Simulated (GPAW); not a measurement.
**Mg2Ge: optical spectrum from first principles**

Aim: the dielectric function of Mg2Ge, and the optical constants that follow from it. The cell comes from an older database entry, whose edges can differ from later determinations, mostly by under a per cent.

Main program and level: GPAW 26.7.0; DFT, PBE, plane-wave PAW (GPAW data sets), scalar-relativistic, RPA, optical limit.

The database entry behind the starting cell differs from later determinations by our own check (0.1 to 0.3 % short, probably kX units), so it need not match the best structure at ambient conditions.

## Step 1: The starting structure

Symmetry: Fm-3m, No. 225, cubic system. The conventional cell has a = 6.378 Å, b = 6.378 Å, c = 6.378 Å, α = 90.00°, β = 90.00°, γ = 90.00°. Nearest to Ge lie 8 Mg at 2.76 Å. Nearest to Mg lie 4 Ge at 2.76 Å. Farther neighbours are not listed.

## Step 2: Ground state

The self-consistent density comes first; it also tells whether there is a gap, which decides the occupations and the need for a Drude term.

This step: DFT, PBE, plane-wave PAW (GPAW data sets), scalar-relativistic, ground state (GPAW 26.7.0).

gs.py reads:

```python
from ase import Atoms
from ase.dft.bandgap import bandgap
from gpaw import GPAW, PW, FermiDirac

atoms = Atoms(['Ge', 'Mg', 'Mg'],
              cell=[[0.000000000000, 3.189000000000, 3.189000000000],
                    [3.189000000000, 0.000000000000, 3.189000000000],
                    [3.189000000000, 3.189000000000, 0.000000000000]],
              scaled_positions=[[0.000000000000, 0.000000000000, 0.000000000000],
                                [0.750000000000, 0.750000000000, 0.750000000000],
                                [0.250000000000, 0.250000000000, 0.250000000000]],
              pbc=[True, True, True])
atoms.calc = GPAW(mode=PW(500), xc='PBE', kpts={'size': (6, 6, 6), 'gamma': True},
                  occupations=FermiDirac(0.05), maxiter=150, txt='gs.txt')
print('energy (eV)', atoms.get_potential_energy())
print('Fermi level (eV)', atoms.calc.get_fermi_level())
print('valence electrons', atoms.calc.get_number_of_electrons())
print('gap (eV)', bandgap(atoms.calc, output=None)[0])
print('direct gap (eV)', bandgap(atoms.calc, direct=True, output=None)[0])
atoms.calc.write('gs.gpw')
```

On the command line:

```
> OMP_NUM_THREADS=1 python gs.py
```

Numbers of over 12 decimals in the logs are rounded to 6 here.

Log:

```text
__  _  _
 | _ |_)|_||  |
 |__||  | ||/\| - 26.7.0

Versions:
  Python: 3.12.14
  ASE:    3.29.0
  Numpy:  2.5.5
  Scipy:  1.18.1
  Libxc:  7.0.0

Input parameters:
  mode=PW(ecut=500.0),
  kpts=MonkhorstPack(size=(6, 6, 6), gamma=True),
  maxiter=150,
  occupations=Occupations(name='fermi-dirac', width=0.05, fixmagmom=False),
  xc=XC(name='PBE')

Diagonalizing LCAO Hamiltonian
Converting LCAO to pw mode

                      Mg

            Mg

       Ge

Atoms  # Å, Bohr magnetons
|   | symbol |        x |        y |        z |    initial magnetic moments |
| 0 |     Ge | 0.000000 | 0.000000 | 0.000000 | ( 0.0000,  0.0000,  0.0000) |
| 1 |     Mg | 4.783500 | 4.783500 | 4.783500 | ( 0.0000,  0.0000,  0.0000) |
| 2 |     Mg | 1.594500 | 1.594500 | 1.594500 | ( 0.0000,  0.0000,  0.0000) |

Unit cell  # Å
| periodic |        x |        y |        z |  lengths |    angles |
|      yes | 0.000000 | 3.189000 | 3.189000 | 4.509927 | 60.000000 |
|      yes | 3.189000 | 0.000000 | 3.189000 | 4.509927 | 60.000000 |
|      yes | 3.189000 | 3.189000 | 0.000000 | 4.509927 | 60.000000 |

Number of symmetries: 48
Symmetry operations  # r_c * U_cc + t_c -> r_c
|    | kind |            matrix            |
|  0 |  σ   |  1, 0, 0,  1, 0,-1,  1,-1, 0 |
|  1 |  C2  |  1, 0, 0,  1,-1, 0,  1, 0,-1 |
|  2 |  E   |  1, 0, 0,  0, 1, 0,  0, 0, 1 |
|  3 |  σ   |  1, 0, 0,  0, 0, 1,  0, 1, 0 |
|  4 |  C4  |  1, 0,-1,  1, 0, 0,  1,-1, 0 |
|  5 |  S6  |  1, 0,-1,  1,-1, 0,  1, 0, 0 |
|  6 |  σ   |  1, 0,-1,  0, 1,-1,  0, 0,-1 |
|  7 |  C3  |  1, 0,-1,  0, 0,-1,  0, 1,-1 |
|  8 |  S6  |  1,-1, 0,  1, 0, 0,  1, 0,-1 |
|  9 |  C4  |  1,-1, 0,  1, 0,-1,  1, 0, 0 |
| 10 |  C3  |  1,-1, 0,  0,-1, 1,  0,-1, 0 |
| 11 |  σ   |  1,-1, 0,  0,-1, 0,  0,-1, 1 |
| 12 |  σ   |  0, 1, 0,  1, 0, 0,  0, 0, 1 |
| 13 |  C4  |  0, 1, 0,  0, 1,-1, -1, 1, 0 |
| 14 |  C3  |  0, 1, 0,  0, 0, 1,  1, 0, 0 |
| 15 |  S6  |  0, 1, 0, -1, 1, 0,  0, 1,-1 |
| 16 |  C2  |  0, 1,-1,  1, 0,-1,  0, 0,-1 |
| 17 |  σ   |  0, 1,-1,  0, 1, 0, -1, 1, 0 |
| 18 |  S4  |  0, 1,-1,  0, 0,-1,  1, 0,-1 |
| 19 |  C4  |  0, 1,-1, -1, 1, 0,  0, 1, 0 |
| 20 |  C3  |  0, 0, 1,  1, 0, 0,  0, 1, 0 |
| 21 |  σ   |  0, 0, 1,  0, 1, 0,  1, 0, 0 |
| 22 |  S6  |  0, 0, 1,  0,-1, 1, -1, 0, 1 |
| 23 |  C4  |  0, 0, 1, -1, 0, 1,  0,-1, 1 |
| 24 |  S4  |  0, 0,-1,  1, 0,-1,  0, 1,-1 |
| 25 |  C3  |  0, 0,-1,  0, 1,-1,  1, 0,-1 |
| 26 |  C2  |  0, 0,-1,  0,-1, 0, -1, 0, 0 |
| 27 |  S6  |  0, 0,-1, -1, 0, 0,  0,-1, 0 |
| 28 |  S4  |  0,-1, 1,  1,-1, 0,  0,-1, 0 |
| 29 |  C4  |  0,-1, 1,  0, 0, 1, -1, 0, 1 |
| 30 |  C2  |  0,-1, 1,  0,-1, 0,  1,-1, 0 |
| 31 |  σ   |  0,-1, 1, -1, 0, 1,  0, 0, 1 |
| 32 |  C3  |  0,-1, 0,  1,-1, 0,  0,-1, 1 |
| 33 |  S6  |  0,-1, 0,  0, 0,-1, -1, 0, 0 |
| 34 |  S4  |  0,-1, 0,  0,-1, 1,  1,-1, 0 |
| 35 |  C2  |  0,-1, 0, -1, 0, 0,  0, 0,-1 |
| 36 |  C2  | -1, 1, 0,  0, 1, 0,  0, 1,-1 |
| 37 |  S6  | -1, 1, 0,  0, 1,-1,  0, 1, 0 |
| 38 |  S4  | -1, 1, 0, -1, 0, 1, -1, 0, 0 |
| 39 |  C3  | -1, 1, 0, -1, 0, 0, -1, 0, 1 |
| 40 |  S6  | -1, 0, 1,  0, 0, 1,  0,-1, 1 |
| 41 |  C2  | -1, 0, 1,  0,-1, 1,  0, 0, 1 |
| 42 |  C3  | -1, 0, 1, -1, 1, 0, -1, 0, 0 |
| 43 |  S4  | -1, 0, 1, -1, 0, 0, -1, 1, 0 |
| 44 |  C2  | -1, 0, 0,  0, 0,-1,  0,-1, 0 |
| 45 |  i   | -1, 0, 0,  0,-1, 0,  0, 0,-1 |
| 46 |  σ   | -1, 0, 0, -1, 1, 0, -1, 0, 1 |
| 47 |  C2  | -1, 0, 0, -1, 0, 1, -1, 1, 0 |

BZ-sampling:
  Number of BZ points: 216
  Number of IBZ points: 16

  Monkhorst-Pack size: [6, 6, 6]
  Monkhorst-Pack shift: [0.083333, 0.083333, 0.083333]

K-points  # in reciprocal-cell coordinates
|     |                                coordinates |     weight |
|   0 | (  0.00000000,   0.00000000,   0.00000000) | 0.00462963 |
|   1 | (  0.16666667,   0.16666667,   0.00000000) | 0.02777778 |
|   2 | (  0.16666667,   0.16666667,   0.16666667) | 0.03703704 |
|   3 | (  0.33333333,   0.16666667,   0.16666667) | 0.05555556 |
|   4 | (  0.33333333,   0.33333333,  -0.33333333) | 0.05555556 |
|   5 | (  0.33333333,   0.33333333,   0.00000000) | 0.02777778 |
|   6 | (  0.33333333,   0.33333333,   0.16666667) | 0.11111111 |
|   7 | (  0.33333333,   0.33333333,   0.33333333) | 0.03703704 |
|   8 | (  0.50000000,   0.33333333,  -0.33333333) | 0.11111111 |
|   9 | (  0.50000000,   0.33333333,  -0.16666667) | 0.05555556 |
| ... |                                            |            |
|  15 | (  0.50000000,   0.50000000,   0.50000000) | 0.01851852 |

Plane wave coefficients: 1676
Cutoff: 500.0 eV

Spin-components: 1 (collinear spins)
Bands:           19
Projectors:      15
Spin-degeneracy: 2
Datatype:        complex128

Parallelization:
  kpt:    1
  domain: 1
  band:   1

Density:
  Valence electrons: 24.0
  Components: 1
  Grid points: [24 24 24]
  Charge: 0.0  # |e|

Potential:
  Grid points: [24 24 24]

species:
  Ge:
    name:    Germanium
    id:
    Z:       32.0
    valence: 4
    core:    28
    charge:  0.0  # [|e|]
    compensation charges:
      type: gauss
      rc: 0.32  # [Å]
      lmax: 2
    cutoffs:
      filter: 1.77  # [Å]
      core: 3.42  # [Å]
    projectors
    | kind |    occ | energy [eV] | rcut [Å] |
    |   4s |  2.000 |     -11.726 |    1.005 |
    |   4p |  2.000 |      -3.896 |    1.005 |
    |    s |        |      15.485 |    1.005 |
    |    p |        |      23.315 |    1.005 |
    |    d |        |       0.000 |    1.005 |

    Using partial waves for Ge as LCAO basis

  Mg:
    name:    Magnesium
    id:
    Z:       12.0
    valence: 10
    core:    2
    charge:  0.0  # [|e|]
    compensation charges:
      type: gauss
      rc: 0.33  # [Å]
      lmax: 2
    cutoffs:
      filter: 1.86  # [Å]
      core: 0.54  # [Å]
    projectors
    | kind |    occ | energy [eV] | rcut [Å] |
    |   2s |  2.000 |     -79.840 |    1.090 |
    |   3s |  2.000 |      -4.705 |    1.090 |
    |   2p |  6.000 |     -46.613 |    1.085 |
    |   3p |  0.000 |      -1.330 |    1.085 |
    |    d |        |       0.000 |    1.037 |

    Using partial waves for Mg as LCAO basis

Reference energy: -67996.927630  # eV

eigensolver:
  PPCG
  Converge bands: occupied
  niter=2

density mixing:
  MSR1-Mixer
  Pratt-step length: 0.05
  Maximum mixing coefficient: 0.75
  Old densities: 10
  SVD Regularization: 0.005
  Good broyden scale: 1.0
  Trust region scale: 1.0
  Backstep threshold: 4.0
  History deletion threshold: 6.0
  Fourier metric: weight=20.0, sigma=0.015

occupation numbers:
  Fermi-Dirac:
    width: 0.0500  # eV

poisson solver:
  ecut: 4000.0  # eV

xc functional:
  name: PBE with 2 nearest neighbor stencil

convergence criteria:
- Maximum [total energy] change in last 3 cyles: 0.0005 eV / valence electron
- Maximum integral of absolute [dens]ity change: 0.0001 electrons / valence electron
- Maximum integral of absolute [eigenst]ate change: 4e-08 eV^2 / valence electron
maximum number of iterations: 150

SCF iterations
|iter     |      energy | eigst |  dens |
|iter:   1||   -8.834302 | +0.17 |       |
|iter:   2||   -8.772851 | -1.84 | -1.17 |
|iter:   3||   -8.517339 | -1.57 | -1.20 |
|iter:   4||   -8.520777 | -3.00 | -1.84 |
|iter:   5||   -8.521449c| -3.79 | -2.29 |
|iter:   6||   -8.521459c| -5.17 | -3.53 |
|iter:   7||   -8.521461c| -6.24 | -3.92 |
|iter:   8||   -8.521461c| -7.40c| -4.86c|

Converged in 8 steps
SCF loop duration: 6.651 s (0.831 s/step)
Energy contributions relative to reference atoms: (reference = -67996.927630)

Energy contributions:
  Kinetic:          10.628606
  Coulomb:          -6.356263
  Zero:             -0.050560
  External:          0.000000
  Xc:              -12.742442
  Entropy:          -0.001603
  Spinorbit:         0.000000
  ----------------------------
  Free energy:      -8.522263
  Extrapolated:     -8.521461

dipole moment: (-20.793752, -20.793752, -20.793752)  # |e|*Ang

Fermi level: 4.620
Eigenvalues  # (at kpt = [0.000, 0.000, 0.000])
| band index |      eig [eV] | occ [0-2] |
|          0 |       -71.667 |     2.000 |
|        ... |               |           |
|          4 |       -38.450 |     2.000 |
|          5 |       -38.436 |     2.000 |
|          6 |       -38.436 |     2.000 |
|          7 |       -38.436 |     2.000 |
|          8 |        -5.192 |     2.000 |
|          9 |         4.555 |     1.569 |
|         10 |         4.555 |     1.569 |
|         11 |         4.555 |     1.569 |
|         12 |         5.635 |     0.000 |
|         13 |         7.360 |     0.000 |
|         14 |         7.360 |     0.000 |
|         15 |         7.360 |     0.000 |
|         16 |        10.752 |     0.000 |
|         17 |        11.637 |     0.000 |
|         18 |        11.637 |     0.000 |

Gap: 0.126 eV
Transition (v -> c):
  (s=0, k=0, n=11, [0.00, 0.00, 0.00]) -> (s=0, k=12, n=12, [0.50, 0.50, 0.00])
Direct/indirect transitions are different
Direct gap: 1.080 eV
Transition at: (s=0, k=0, n=11, [0.00, 0.00, 0.00])

--- standard output ---
energy (eV) -8.521461
Fermi level (eV) 4.619851
valence electrons 24.0
gap (eV) 0.125709
direct gap (eV) 1.079950
```

The job ended after 8.4 s (1 thread of Arm Neoverse V2, shared host; peak memory 0.15 GiB).

Read-outs, printed or worked out from the files:

- energy: -8.521 eV
- Fermi energy: 4.620 eV
- electrons: 24

The gap, 0.13 eV, is so small that the occupations stay smeared, and the carriers that the smearing makes get a Drude term.

## Step 3: Bands for the response

At the fixed density, many empty bands are solved on the mesh of the response, since the spectrum sums over them.

This step: DFT, PBE, plane-wave PAW (GPAW data sets), scalar-relativistic, bands at fixed density (GPAW 26.7.0).

nscf.py reads:

```python
from ase.dft.bandgap import bandgap
from gpaw import GPAW, FermiDirac

calc = GPAW('gs.gpw').fixed_density(kpts={'size': (18, 18, 18), 'gamma': True}, nbands=50, convergence={'bands': 44},
                                    occupations=FermiDirac(0.05), txt='nscf.txt')
print('gap (eV)', bandgap(calc, output=None)[0])
print('direct gap (eV)', bandgap(calc, direct=True, output=None)[0])
print('top band over the Fermi level (eV)', min(calc.get_eigenvalues(kpt=k)[43] for k in range(len(calc.get_ibz_k_points()))) - calc.get_fermi_level())
calc.write('full.gpw', mode='all')
```

On the command line:

```
> OMP_NUM_THREADS=1 python nscf.py
```

Log:

```text
Diagonalizing LCAO Hamiltonian
Converting LCAO to pw mode
convergence criteria:
- Maximum integral of absolute [eigenst]ate change: 4e-08 eV^2 / valence electron
maximum number of iterations: 150

SCF iterations
|iter     |      energy | eigst |  dens |
|iter:   1||             | +3.58 |       |
|iter:   2||             | +2.37 |       |
|iter:   3||             | +1.57 |       |
|iter:   4||             | +0.60 |       |
|iter:   5||             | -0.32 |       |
|iter:   6||             | -1.23 |       |
|iter:   7||             | -2.09 |       |
|iter:   8||             | -3.01 |       |
|iter:   9||             | -3.90 |       |
|iter:  10||             | -4.85 |       |
|iter:  11||             | -5.72 |       |
|iter:  12||             | -6.60 |       |
|iter:  13||             | -7.22 |       |
|iter:  14||             | -7.62c|       |
SCF steps: 14
  __  _  _
 | _ |_)|_||  |
 |__||  | ||/\| - 26.7.0

Versions:
  Python: 3.12.14
  ASE:    3.29.0
  Numpy:  2.5.5
  Scipy:  1.18.1
  Libxc:  7.0.0

Input parameters:
  mode=PW(ecut=500.0),
  convergence={'bands': 44},
  gpts=array([24, 24, 24]),
  kpts=MonkhorstPack(size=(18, 18, 18), gamma=True),
  maxiter=150,
  nbands=50,
  occupations=Occupations(name='fermi-dirac', width=0.05, fixmagmom=False),
  parallel={},
  xc=XC(name='PBE')

--- standard output ---
gap (eV) 0.125709
direct gap (eV) 1.079950
top band over the Fermi level (eV) 27.670324
```

Wall time 5.5 min (1 thread); peak memory 0.48 GiB.

## Step 4: Dielectric function, RPA

Local fields let the induced charge screen the field inside the cell, which as a rule lowers ε, most along directions where the density is uneven.

This step: DFT, PBE, plane-wave PAW (GPAW data sets), scalar-relativistic, RPA, optical limit (GPAW 26.7.0).

df.py reads:

```python
from gpaw.response.df import DielectricFunction

df = DielectricFunction('full.gpw', frequencies={'type': 'nonlinear', 'domega0': 0.03, 'omega2': 8},
                        ecut=80,
                        eta=0.2,
                        nbands=44,
                        rate=0.1,
                        txt='df.txt')
for direction in ['x']:
    df.get_dielectric_function(xc='RPA', direction=direction, filename=f'df_{direction}.csv')
```

On the command line:

```
> OMP_NUM_THREADS=1 python df.py
```

Log:

```text
Using integrator: PointIntegrator
NonLinearFrequencyDescriptor(from 0.000 to 106.549 eV, 546 points)
Nonperiodic BCs:  [False False False]
Using integrator: PointIntegrator
NonLinearFrequencyDescriptor(from 0.000 to 106.549 eV, 546 points)
Nonperiodic BCs:  [False False False]
Using integrator: PointIntegrator

Calculating chi0 body with:
    Ground state adapter containing:
    Number of spins: 1
    Number of kpoints: 5832
    Number of irreducible kpoints: 195
    Number of completely occupied states: 9
    Number of partially occupied states: 14

    Linear response parametrization:
    q_c: [0.0, 0.0, 0.0]
    Number of frequency points: 546
    Planewave cutoff: 80.0
    Number of bands: 44
    Number of planewaves: 113
    Broadening (eta): 0.2

Integrating chi0 body.

Symmetries of q_c:
    Direct symmetries (Uq -> q): 48
    Indirect symmetries (TUq -> q): 0
In total 48 allowed symmetries.

195 groups of equivalent kpoints. 96.656379% reduction.

Integral kind: spectral function

Calculating chi0 optical extensions with:
    Ground state adapter containing:
    Number of spins: 1
    Number of kpoints: 5832
    Number of irreducible kpoints: 195
    Number of completely occupied states: 9
    Number of partially occupied states: 14

    Linear response parametrization:
    Number of frequency points: 546
    Planewave cutoff: 80.0
    Number of bands: 44
    Number of planewaves: 113
    Broadening (eta): 0.2
Integrating chi0 head and wings.

Symmetries of q_c:
    Direct symmetries (Uq -> q): 48
    Indirect symmetries (TUq -> q): 0
In total 48 allowed symmetries.

195 groups of equivalent kpoints. 96.656379% reduction.

Integral kind: spectral function wings

Calculating drude chi0 with:
    Number of frequency points:546
    Plasma frequency decay rate: 0.1 eV

    Ground state adapter containing:
    Number of spins: 1
    Number of kpoints: 5832
    Number of irreducible kpoints: 195
    Number of completely occupied states: 9
    Number of partially occupied states: 14

Symmetries of q_c:
    Direct symmetries (Uq -> q): 48
    Indirect symmetries (TUq -> q): 0
In total 48 allowed symmetries.

195 groups of equivalent kpoints. 96.656379% reduction.

Integral kind: intraband
Plasma frequency:
[[0.35+0.j 0.  +0.j 0.  -0.j]
 [0.  +0.j 0.35+0.j 0.  -0.j]
 [0.  -0.j 0.  -0.j 0.35+0.j]]
```

It took 62 s on 1 thread; peak memory 0.55 GiB.

This step gave:

| Quantity | Value |
| --- | --- |
| main peak of the optical conductivity above 1 eV, first axis | 2.891 eV |
| centre of weight of the strongest loss peak in the window | 12.68 eV |

Im ε, E ∥ x against photon energy; read off at these points:

photon energy (eV), Im ε, E ∥ x and a bar:
```
      1.0        1.4 #
      2.0       12.8 ############
      2.9       32.0 ##############################
      3.0       28.3 ##########################
      4.0       11.6 ###########
      5.0        5.8 #####
      6.0        3.1 ###
      7.0        1.8 ##
      8.0        1.1 #
      9.0        0.6 #
     10.0        0.4 
     11.0        0.3 
     12.0        0.2 
     13.0        0.2 
     14.0        0.2 
     15.0        0.2 
     16.0        0.1 
     17.0        0.1 
     18.0        0.1 
     19.0        0.1 
     20.0        0.1 
     21.0        0.1 
     22.0        0.1 
     23.0        0.1 
     24.0        0.1
```

Table of Re ε, E ∥ x by photon energy:

photon energy (eV), Re ε, E ∥ x and a bar from the least value:
```
        1       17.0 #########################
        2       22.2 ##############################
        3       -4.7 ###
        4       -7.3 
        5       -5.4 ##
        6       -3.7 ####
        7       -2.7 #####
        8       -1.9 ######
        9       -1.2 ######
       10       -0.7 #######
       11       -0.4 #######
       12       -0.1 #######
       13        0.1 ########
       14        0.3 ########
       15        0.3 ########
       16        0.4 ########
       17        0.5 ########
       18        0.5 ########
       19        0.6 ########
       20        0.6 ########
       21        0.6 ########
       22        0.6 ########
       23        0.7 ########
       24        0.7 ########
```

Table of refractive index n and extinction k by photon energy:

```tsv
photon energy (eV)	n	k
0.5	3.86	0.105
1.0	4.12	0.169
1.5	4.57	0.446
2.0	4.89	1.31
2.5	4.94	2.60
3.0	3.46	4.09
3.5	2.46	3.22
4.0	1.79	3.25
4.5	1.30	2.66
5.0	1.12	2.57
5.5	0.900	2.24
6.0	0.744	2.07
6.5	0.597	1.86
7.0	0.511	1.73
7.5	0.419	1.53
8.0	0.395	1.43
8.5	0.298	1.27
9.0	0.272	1.14
9.5	0.230	1.02
10.0	0.224	0.879
10.5	0.211	0.772
11.0	0.210	0.645
11.5	0.229	0.546
12.0	0.243	0.438
12.5	0.293	0.316
13.0	0.358	0.232
13.5	0.449	0.172
14.0	0.534	0.160
14.5	0.563	0.171
15.0	0.588	0.144
15.5	0.619	0.139
16.0	0.641	0.116
16.5	0.670	0.104
17.0	0.693	0.0952
17.5	0.718	0.0896
18.0	0.737	0.0846
18.5	0.757	0.0801
19.0	0.773	0.0840
19.5	0.787	0.0863
20.0	0.789	0.0931
20.5	0.788	0.0898
21.0	0.791	0.0780
21.5	0.799	0.0717
22.0	0.806	0.0675
22.5	0.811	0.0629
23.0	0.816	0.0543
23.5	0.823	0.0476
24.0	0.832	0.0410
24.5	0.843	0.0349
```

Reflectivity at normal incidence, E ∥ x against photon energy; read off at these points:

```tsv
photon energy (eV)	reflectivity at normal incidence, E ∥ x (%)
1.0	37.2
2.0	46.3
3.0	62.2
4.0	60.9
4.2	62.7
5.0	59.7
6.0	59.4
7.0	61.3
8.0	60.3
8.5	64.0
9.0	62.7
10.0	60.5
11.0	55.3
12.0	44.0
13.0	24.5
14.0	10.2
15.0	7.50
16.0	5.27
17.0	3.59
18.0	2.52
19.0	1.86
20.0	1.65
21.0	1.55
22.0	1.29
23.0	1.11
24.0	0.894
```

Table of loss function −Im 1/ε at q → 0, E ∥ x by energy loss; read off at these points:

```tsv
energy loss (eV)	loss function −Im 1/ε at q → 0, E ∥ x
1.0	0.00480
2.0	0.0195
3.0	0.0344
4.0	0.0616
5.0	0.0928
6.0	0.132
7.0	0.166
8.0	0.235
9.0	0.329
10.0	0.582
11.0	1.28
12.0	3.38
12.8	5.44
13.0	5.00
14.0	1.77
15.0	1.26
16.0	0.825
17.0	0.551
18.0	0.412
19.0	0.355
20.0	0.368
21.0	0.309
22.0	0.254
23.0	0.198
24.0	0.142
```

At chosen wavelengths:

```tsv
wavelength (nm)	n	k	R (%)	1/α
1550	4.01	0.122	36.1	1.0 µm
532	5.10	2.026	50.6	21 nm
450	4.58	3.333	56.6	11 nm
405	3.09	4.030	62.5	8.0 nm
365	2.48	3.230	56.0	9.0 nm
308	1.75	3.237	61.2	7.6 nm
248	1.12	2.574	59.7	7.7 nm
```

In reflection the computed colour is faintly blue: x = 0.297, y = 0.313, luminous reflectivity 49 %.

## Step 5: Summary of results

```yaml
main_peak_of_the_optical_conductivity_above_1_ev_first_axis: 2.89 eV
centre_of_weight_of_the_strongest_loss_peak_in_the_window_first_axis: 12.7 eV
```

What this shows: At this level (PBE, RPA) Mg2Ge is a semimetal or has a tiny gap, with few carriers whose number hangs on mesh and smearing,; it reflects 49 % at 550 nm. In reflection the computed colour is faintly blue: x = 0.297, y = 0.313, luminous reflectivity 49 %. The carriers' damping of 0.1 eV is typed, not computed; it shapes the response at the lowest energies. The sum runs over mesh points, so small or evenly spaced maxima can still be ripples of the mesh. The gap is so small that the smearing puts carriers across it; at a true gap they would be absent, and excitons are missing too. GPAW's carrier term has the form −ωp²/(ω + i·rate)², which damps like twice the rate and fails at low energy, so the curves leave the lowest energies out.

[Machine, clock and banner lines and Python warnings are left out of the logs.]

[Logs are printed without paths, hosts, clocks, repeated set-up lines and the standing remarks that a program may print on its own settings, such as how far it seeks lower states.]

[Hosts, paths, dates, database ids (printed as entryN), source tags and the programs' standing remarks are cut or masked in the printed files.]
